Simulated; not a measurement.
## Sharvin conductance of Au (Fm-3m)

Aim: how many channels does Au (Fm-3m) offer at the Fermi level, and how does that depend on direction?

Method: plane-wave DFT, PBE, fully relativistic PAW files, spin-orbit coupling; ballistic transport by layer matching (Landauer), zero bias.

## 1. Set-up

Symmetry: Fm-3m, No. 225, cubic system. The conventional cell has a = 4.070 Å, b = 4.070 Å, c = 4.070 Å, α = 90.00°, β = 90.00°, γ = 90.00°. Nearest to Au lie 12 Au at 2.88 Å.

## 2. Ground state

A single point of the primitive cell comes first: the pressure and the density of states show where the cell and the Fermi level stand.

input.yaml reads:

```yaml
crystal:
  lattice:
    - [0.0, 2.035, 2.035]
    - [2.035, 0.0, 2.035]
    - [2.035, 2.035, 0.0]
  atoms:
    - { symbol: Au, position: [0.0, 0.0, 0.0] }
hamiltonian:
  xc: pbe
  pseudopotentials: { kind: paw_fr }
scf:
  occupations: { method: methfessel_paxton, width: 0.1 }
magnetization:
  noncollinear: true
  spin_orbit: true
kpoints:
  mp_grid: { grid: [17, 17, 17] }
output:
  dos: { projected: false, e_range: [-8, 6], de: 0.05 }
  forces: true
  stress: true
```

Run with:

```bash
dft run input.yaml --threads 2 --pin off --max-ram 4096MiB --backend cpu --events-out ev --progress --plain --runs-dir out
```

Numbers of over 12 decimals in the logs are rounded to 6 here.

The program printed:

```text
Engine: dft, x86_64-unknown-linux-gnu
Pseudopotentials: kind: paw_fr
Pseudopotential: Au, paw_fr, valence charge 19, recommended cutoff 420 eV (normal), Au.paw#standard-fr
Functional definition: PBE
  parameter kappa = 0.804
  parameter beta = 0.066725
  exchange = pbe_x(kappa = kappa, mu = beta*pi^2/3)
  correlation = pbe_c(beta = beta)
non-collinear run that drives no moment, with spin-orbit: no starting moment large enough to seed its density (crystal.atoms[].spin), no starting occupations that ask for one, no magnetisation constraint and no magnetic field, so the semilocal B_xc is pinned to zero
Crystal: 1 atoms, lattice volume = 16.855 Å³
Basis set: ecut = 420 eV, 331 PW (Γ), exchange–correlation on 40×40×40 points (8 copies of the dense FFT grid, shifted against one another)
Bands: 28, of which v1, the nominal top of the filled ones, is band 19 counted from 1 (18 counted from 0)
Symmetry: 48 space group operations + 48 with time reversal
Magnetic group: BNS 225.117 (UNI 1619), of the structure as read, at distance tolerance 2.6e-5 Å
k-points: 165 of 4913
Projection manifold: j_resolved (fully-relativistic pseudo-atomic orbitals)
Non-local potential: Au, projectors of the file, l = 0: 3, l = 1: 4, l = 2: 4, l = 3: 2
PAW form: soft (Blöchl's): semilocal exchange-correlation on the pseudo side does not see the compensation charge
PAW one-centre angular grid: Au, 590 points (default); XC on 64 Gauss nodes
Initial density: superposition of atomic densities (chi_scale 0.1, normalization cell)
Initial wavefunctions: pseudopotential atomic-orbital guess
Functional: x = pbe(κ = 0.804, μ = 0.219515), c = pbe(β = 0.066725)
SCF iter   1: F=—  HF=-13187.051804 eV  |F-HF|=—  |Δ(HF+E_count)|=         —  Δρ=7.04e-2  dr2=9.14e-1  dr2_m=0.00e0 (ungated)  ethr=3.10e-3  |M|=0.00e0 ∫|m|=0.00e0 μB  |m|>n=0.0e0 m-floor=0.0e0 τ_xc=0.0e0  β_m=0.30  ⟨swp⟩=7.2  Hψ=11080  notcnv=0  defer=62
preconditioner: auto → none  [metal: Δε(μ)=0.015 eV  Ē_g=15.708 eV  σ=0.100 eV  W_gap=0.13  n_scr=8 (ndim 8)  ℏωp=30.0 eV  f_vac=0.000  D(μ)=0.29/eV (n_scr^D=0)  sad-step TF]
SCF iter   2: F=—  HF=-13186.900610 eV  |F-HF|=—  |Δ(HF+E_count)|=   1.51e-1  S|Δr|=    0.00e0  Δρ=4.75e-2  dr2=4.14e-1  dr2_m=0.00e0 (ungated)  ethr=3.10e-3  |M|=0.00e0 ∫|m|=0.00e0 μB  |m|>n=0.0e0 m-floor=0.0e0 τ_xc=0.0e0  β_m=0.59  ⟨swp⟩=2.0  Hψ=3389  notcnv=0  defer=412
SCF iter   3: F=—  HF=-13186.777292 eV  |F-HF|=—  |Δ(HF+E_count)|=   1.23e-1  S|Δr|=    0.00e0  Δρ=6.77e-3  dr2=3.20e-3  dr2_m=0.00e0 (ungated)  ethr=2.18e-3  |M|=0.00e0 ∫|m|=0.00e0 μB  |m|>n=0.0e0 m-floor=0.0e0 τ_xc=0.0e0  β_m=0.78  ⟨swp⟩=2.0  Hψ=3381  notcnv=0  defer=484
SCF iter   4: F=—  HF=-13186.779871 eV  |F-HF|=—  |Δ(HF+E_count)|=   2.58e-3  S|Δr|=    0.00e0  Δρ=3.66e-4  dr2=5.88e-6  dr2_m=0.00e0 (ungated)  ethr=1.68e-5  |M|=0.00e0 ∫|m|=0.00e0 μB  |m|>n=0.0e0 m-floor=0.0e0 τ_xc=0.0e0  β_m=0.89  ⟨swp⟩=2.0  Hψ=3742  notcnv=0  defer=492
SCF iter   5: F=—  HF=-13186.779872 eV  |F-HF|=—  |Δ(HF+E_count)|=   1.35e-6  S|Δr|=    0.00e0  Δρ=2.59e-4  dr2=9.67e-6  dr2_m=0.00e0 (ungated)  ethr=3.09e-8  |M|=0.00e0 ∫|m|=0.00e0 μB  |m|>n=0.0e0 m-floor=0.0e0 τ_xc=0.0e0  β_m=0.85  ⟨swp⟩=2.0  Hψ=3650  notcnv=0  defer=492
SCF iter   6: F=-13186.779869 eV  HF=-13186.779869 eV  |F-HF|=1.87e-8  |Δ(HF+E_count)|=   2.87e-6  S|Δr|=    0.00e0  Δρ=1.58e-5  dr2=3.67e-8  dr2_m=0.00e0 (ungated)  ethr=5.26e-10  |M|=0.00e0 ∫|m|=0.00e0 μB  |m|>n=0.0e0 m-floor=0.0e0 τ_xc=0.0e0  ⟨swp⟩=8.0  Hψ=12440  notcnv=0
SCF 1 converged in 6 iterations: F = -13186.779869 eV  dr2 = 3.67e-8
  greatest PAW one-centre occupation: 1.000 electrons in one spin orbital (limit 2), on the Au atom at site 0 (counted from 0), in its partial waves of l = 0
SCF converged after 6 iterations
Stability not checked: this state was not tested for a lower state beside it, because cold or Methfessel-Paxton smearing, or corrected tetrahedra, fill the levels in a way that the test cannot read (fill_not_monotonic; see scf.lower_state_search)
Magnetization: |M| = 0.0000 μB,  M = (+0.0000, +0.0000, +0.0000) μB
Absolute magnetization: 0.0000 μB (∫|m|)
  site 0: m = (+0.0000, +0.0000, +0.0000) μB, |m| = 0.0000 μB  (R = 1.19 Å)
Free energy (F): -13186.779869 eV
Harris-Foulkes:  -13186.779869 eV  (|F-HF|=1.87e-8)
Internal energy: -13186.780349 eV  (E = F + TS)
E sigma→0 (E₀):  -13186.779989 eV
Entropy (-TS):   0.000480 eV (0.480 meV/atom)
Fermi energy:    21.163040 eV
--- Per-component energies (eV) ---
  E_band       = -208.455587
  E_kinetic    = 605.185247
  E_local      = -1680.102595  (includes V_loc(G=0)·N_el)
  E_nonlocal   = 60.728156
  E_hartree    = 718.577169
  E_xc         = -228.666447
  E_vxc        = -276.133730  (∫ρ·V_xc dr)
  E_paw        = -9734.572043  (= ΣΔE_a)
  E_vpaw       = -355.298540  (= ΣTr[D̂ρ^β])
  E_aug_tail   = 0.001394  (compensation charges beyond the density's cutoff)
  E_ewald      = -2927.931232
  E_smearing   = 0.000480  (= −TS)
  E_closure    = -0.000000  (closes the sum)
  Σ components = -13186.779869   (vs F -13186.779869, Δ=0.00e0)
--- Forces (eV/Å), atoms counted from 1 ---
  atom   1  Au    -0.00000000     0.00000000    -0.00000000
  max |Σ_I F_I| component: 1.63e-29 eV/Å
--- Stress (GPa, compression-positive) ---
        9.068179       0.000000      -0.000000
       -0.000000       9.068179      -0.000000
       -0.000000      -0.000000       9.068179
  P = ⅓ Tr σ = 9.0682 GPa (90.682 kbar)
--- Band table (eV; the first three rows and the last of 165) ---
  k-point 0: bands = [... 15 lower, 16.7856, 18.0245, 18.0245, 18.0245, 18.0245, 35.4215, 35.4215, 38.6262, ... 5 higher]
  k-point 1: bands = [... 15 lower, 16.8033, 17.9853, 17.9853, 18.0305, 18.0305, 35.5681, 35.5681, 38.2810, ... 5 higher]
  k-point 2: bands = [... 15 lower, 16.8747, 17.8825, 17.8825, 18.0637, 18.0637, 35.8656, 35.8656, 36.9381, ... 5 higher]
  k-point 164: bands = [... 15 lower, 17.8000, 19.3534, 19.3534, 25.3183, 25.3183, 26.7765, 26.7765, 27.9869, ... 5 higher]
```

It took 2.9 s on 2 threads of AMD EPYC 9R45, shared host; peak memory 0.48 GiB; 4.7 s of CPU time.

Numbers from this step:

* free energy: -13186.7799 eV
* energy at zero smearing: -13186.7800 eV
* Fermi energy: 21.16 eV
* pressure: 9.068 GPa

The density of states has structure finer than the step of the table below, so its rows give means over 0.5 eV, whole bins alone (the curve runs from -8 to 6 eV). Peaks (eV: height): -6.00: 2.72, -5.85: 3.02, -5.70: 3.12, -5.30: 3.54, -4.50: 2.61, -3.50: 2.66, -2.20: 2.79.

Cut short of the highest computed levels, where the bands run out. Density of states against energy, zero at the Fermi level; means over each step:

```
energy (eV)  density of states (states/eV a cell)
       -7.5                                 0.762
       -7.0                                  1.82
       -6.5                                  1.75
       -6.0                                  2.06
       -5.5                                  1.91
       -5.0                                  1.61
       -4.5                                  1.10
       -4.0                                  1.87
       -3.5                                  2.12
       -3.0                                  1.67
       -2.5                                  1.76
       -2.0                                  1.78
       -1.5                                 0.486
       -1.0                                 0.318
       -0.5                                 0.302
        0.0                                 0.300
        0.5                                 0.294
        1.0                                 0.291
        1.5                                 0.276
        2.0                                 0.262
        2.5                                 0.258
        3.0                                 0.310
        3.5                                 0.350
        4.0                                 0.259
        4.5                                 0.304
        5.0                                 0.388
        5.5                                 0.402
```

The pressure of 9.1 GPa shows that this functional would expand the cell, by an amount that the stiffness sets; the lattice is kept as given.

## 3. Current along the normal of (100)

The cell is set up so that its first two vectors span the (100) plane. A perfect crystal passes every channel, so the count of right-moving states at the Fermi level is the result. The mesh across the current, 26×26, is finer than the density's, because channels open and close sharply across the zone. Energies from -0.27 to 0.27 eV in steps of 0.036 eV cover the slope of the Fermi function at 300 K, so the program can form a conductance.

System of this step: Au. Symmetry: Fm-3m, No. 225, cubic system. Conventional cell: a = 4.070 Å, b = 4.070 Å, c = 4.070 Å, α = 90.00°, β = 90.00°, γ = 90.00°. Au has 12 Au at 2.88 Å nearest. built on the (1 0 0) plane.

input.yaml, the sections that differ from step 2:

```yaml
crystal:
  lattice:
    - [2.8779245994, 0.0, 0.0]
    - [0.0, 2.8779245994, 0.0]
    - [0.0, 0.0, 4.07]
  atoms:
    - { symbol: Au, position: [0.0, 0.0, 0.0] }
    - { symbol: Au, position: [0.5, 0.5, 0.5] }
kpoints:
  mp_grid: { grid: [14, 14, 10] }
output:
  transmission:
    leads: [[0, 0]]
    kmesh: [26, 26]
    e_range: [-0.27, 0.27]
    de: 0.036
# hamiltonian, scf, magnetization: as in step 2
```

The program printed:

```text
[...]
Crystal: 2 atoms, lattice volume = 33.710 Å³
Basis set: ecut = 420 eV, 673 PW (Γ)
Bands: 46, of which v1, the nominal top of the filled ones, is band 38 counted from 1 (37 counted from 0)
Symmetry: 32 space group operations + 32 with time reversal
[...]
k-points: 216 of 1960
Projection manifold: j_resolved (fully-relativistic pseudo-atomic orbitals)
[...]
SCF iter   1: F=—  HF=-26374.098510 eV  |F-HF|=—  |Δ(HF+E_count)|=         —  Δρ=6.91e-2  dr2=1.76e0  dr2_m=0.00e0 (ungated)  ethr=3.10e-3  |M|=0.00e0 ∫|m|=0.00e0 μB  |m|>n=0.0e0 m-floor=0.0e0 τ_xc=0.0e0  β_m=0.30  ⟨swp⟩=7.0  Hψ=21659  notcnv=0  defer=94
[...]
spin=Noncollinear: Kerker preconditioning applied to the charge; magnetization (m_x, m_y, m_z) channels mix plain (no charge-response kernel on spin).
SCF iter   2: F=—  HF=-26373.801854 eV  |F-HF|=—  |Δ(HF+E_count)|=   2.97e-1  S|Δr|=    0.00e0  Δρ=4.76e-2  dr2=8.32e-1  dr2_m=0.00e0 (ungated)  ethr=3.10e-3  |M|=0.00e0 ∫|m|=0.00e0 μB  |m|>n=0.0e0 m-floor=0.0e0 τ_xc=0.0e0  β_m=0.61  ⟨swp⟩=2.0  Hψ=6351  notcnv=0  defer=600
[...]
SCF iter   8: F=-26373.559799 eV  HF=-26373.559799 eV  |F-HF|=7.17e-10  |Δ(HF+E_count)|=   3.21e-8  S|Δr|=    0.00e0  Δρ=3.88e-6  dr2=3.50e-9  dr2_m=0.00e0 (ungated)  ethr=2.63e-10  |M|=0.00e0 ∫|m|=0.00e0 μB  |m|>n=0.0e0 m-floor=0.0e0 τ_xc=0.0e0  ⟨swp⟩=7.6  Hψ=14272  notcnv=0
SCF 1 converged in 8 iterations: F = -26373.559799 eV  dr2 = 3.50e-9
[...]
transmission: 66 of 630 steps passed
transmission: 126 of 630 steps passed
[...]
transmission: 630 of 630 steps passed
SCF converged after 8 iterations
[...]
Magnetization: |M| = 0.0000 μB,  M = (+0.0000, +0.0000, +0.0000) μB
Absolute magnetization: 0.0000 μB (∫|m|)
  site 0: m = (+0.0000, +0.0000, +0.0000) μB, |m| = 0.0000 μB  (R = 1.19 Å)
  site 1: m = (+0.0000, +0.0000, +0.0000) μB, |m| = 0.0000 μB  (R = 1.19 Å)
Free energy (F): -26373.559799 eV
[...]
Internal energy: -26373.559421 eV  (E = F + TS)
E sigma→0 (E₀):  -26373.559704 eV
Entropy (-TS):   -0.000377 eV (-0.189 meV/atom)
Fermi energy:    21.080301 eV
[...]
--- Band table (eV; the first three rows and the last of 216) ---
  k-point 0: bands = [... 34 lower, 18.9560, 18.9560, 19.9788, 19.9788, 21.7239, 21.7239, 26.8903, 26.8903, ... 4 higher]
  k-point 1: bands = [... 34 lower, 18.8147, 18.8147, 19.8743, 19.8743, 21.0469, 21.0469, 27.7296, 27.7296, ... 4 higher]
  k-point 2: bands = [... 34 lower, 18.5627, 18.5627, 19.5996, 19.5996, 19.7795, 19.7795, 29.4701, 29.4701, ... 4 higher]
  k-point 215: bands = [... 34 lower, 19.4035, 19.4035, 25.7627, 25.7627, 25.7627, 25.7627, 26.5610, 26.5610, ... 4 higher]
--- Transmission ---
  basis      : 69 plane waves across, 6 finite elements along
  points     : 105, standing for a mesh of 26 x 26
  filling    : by the input's occupations and mesh, since the crystals that have channels conduct as metals do. If one of these is a semiconductor, that mesh has misplaced its level
  energies   : 16 from -0.270000 to 0.270000 eV about the Fermi level, 0.036000 eV apart; the leads are filled to 0.000000 eV, and channels, transmission and decay are at 0.018000 eV
  crystal 0  : Au2, at the sites [0, 0], period 4.0700 Å: whole cells are its period
    offset         : up to 0.0000 Å between an atom of the period and one for which it stands
    filled         : 20.8 meV over the level at which it is neutral
    channels       : 1.908284e0 of both spins
    conductance    : 8.9099e14 S/m² at 300 K; may be off by some 0.0 % by where its bands' edges are placed, 5.0 % from the k-mesh, 0.3 % from the distance to neutral
    slowest decay  : 0.0786 /Å at (0.4615, 0.4615)
```

Wall time 97 s (2 threads); peak memory 0.75 GiB; 3.2 min of CPU time.

Numbers from this step:

| Quantity | Value |
| --- | --- |
| free energy | -26373.5598 eV |
| energy at zero smearing | -26373.5597 eV |
| Fermi energy | 21.08 eV |
| cell area | 8.282 Å² |
| ballistic conductance of the lead | 8.91e14 S/m² |
| estimated errors of the lead's conductance | 0, 5, 0.3 % (band edges, k-mesh, distance from neutral) |
| lead conductance per cell | 0.9524 G₀ |

Both spins together. Table of open channels, zone mean, lead by energy, zero at the Fermi level:

```
energy (eV)  open channels, zone mean, lead
     -0.270                            1.84
     -0.234                            1.81
     -0.198                            1.81
     -0.162                            1.84
     -0.126                            1.84
     -0.090                            1.88
     -0.054                            1.88
     -0.018                            1.91
      0.018                            1.91
      0.054                            1.91
      0.090                            1.93
      0.126                            1.93
      0.162                            1.93
      0.198                            1.93
      0.234                            1.94
      0.270                            1.94
```

Open channels over k1 and k2. At -0.0180 eV from the Fermi level (the log's summary may quote the solved energy on the other side of it), spin spinor.

Ten even steps from '0' (0.00) to '9' (4.00):
```
00555555555555555555555550
05555555555555555555555555
05555555555555555555555555
05555555555555555555555555
05555555555555555555555555
05555555555555555555555555
05555555555555555555555555
95555555555555555555555555
95555555555555555555555555
95555555555555555555555555
05555555555555555555555555
05555555555555555555555555
05555555555555555555555555
05555555555555555555555555
05555555555555555555555555
95555555555555555555555555
95555555555555555555555555
95555555555555555555555555
05555555555555555555555555
05555555555555555555555555
05555555555555555555555555
05555555555555555555555555
05555555555555555555555555
05555555555555555555555555
00555555555555555555555550
00000000999000009990000000
```
Columns: k1 (b1) from -0.5 to 0.462; rows upwards: k2 (b2) from -0.5 to 0.462.

Spin spinor, k parallel (0, 0); listed up to 1.5 Å⁻¹. Im kz of the slowest decaying states against energy, zero at the Fermi level:

```
energy (eV)  decay 1 (Å⁻¹)  decay 2 (Å⁻¹)  decay 3 (Å⁻¹)  decay 4 (Å⁻¹)
     -0.270          0.382          0.485          0.869          0.894
     -0.234          0.388          0.488          0.874          0.895
     -0.198          0.395          0.491          0.879          0.897
     -0.162          0.401          0.494          0.884          0.898
     -0.126          0.407          0.497          0.889          0.899
     -0.090          0.412          0.500          0.894          0.901
     -0.054          0.418          0.502          0.899          0.902
     -0.018          0.423          0.505          0.903          0.904
      0.018          0.428          0.507          0.905          0.909
      0.054          0.433          0.510          0.906          0.914
      0.090          0.438          0.512          0.907          0.919
      0.126          0.443          0.515          0.908          0.924
      0.162          0.447          0.517          0.909          0.929
      0.198          0.452          0.519          0.911          0.934
      0.234          0.456          0.522          0.912          0.939
      0.270          0.461          0.524          0.913          0.944
```

Slowest decay crystal 0 over k1 and k2. At -0.0180 eV from the Fermi level (the log's summary may quote the solved energy on the other side of it), spin spinor.

Ten even steps from '_' (0.000) to '@' (0.489):
```
::..______________________________________________..
::__________________________________________________
--__________________________________________________
--__________________________________________________
--__________________________________________________
--__________________________________________________
::__________________________________________________
____________________________________________________
____________________________________________________
____________________________________________________
@@__________________________________________________
@@__________________________________________________
@@__________________________________________________
@@__________________________________________________
@@__________________________________________________
____________________________________________________
____________________________________________________
____________________________________________________
::__________________________________________________
--__________________________________________________
--__________________________________________________
--__________________________________________________
--__________________________________________________
::__________________________________________________
::..______________________________________________..
::::::--------::______@@@@@@@@@@______::--------::::
```
Columns: k1 (b1) from -0.5 to 0.462; rows upwards: k2 (b2) from -0.5 to 0.462.

The program's largest error estimate for it is 5 %, from the k-mesh.

By hand: G/A = G0 N/A = 7.748×10⁻⁵ S × 0.9524 / 8.282×10⁻²⁰ m² = 0.891×10¹⁵ S/m², with N the thermal mean of the channels per spin.

(Part 1 of 3 ends here.)

[Logs are printed without paths, hosts, clocks, repeated set-up lines and the standing remarks that a program may print on its own settings, such as how far it seeks lower states.]

[Hosts, paths, dates, database ids (printed as entryN), source tags and the programs' standing remarks are cut or masked in the printed files.]
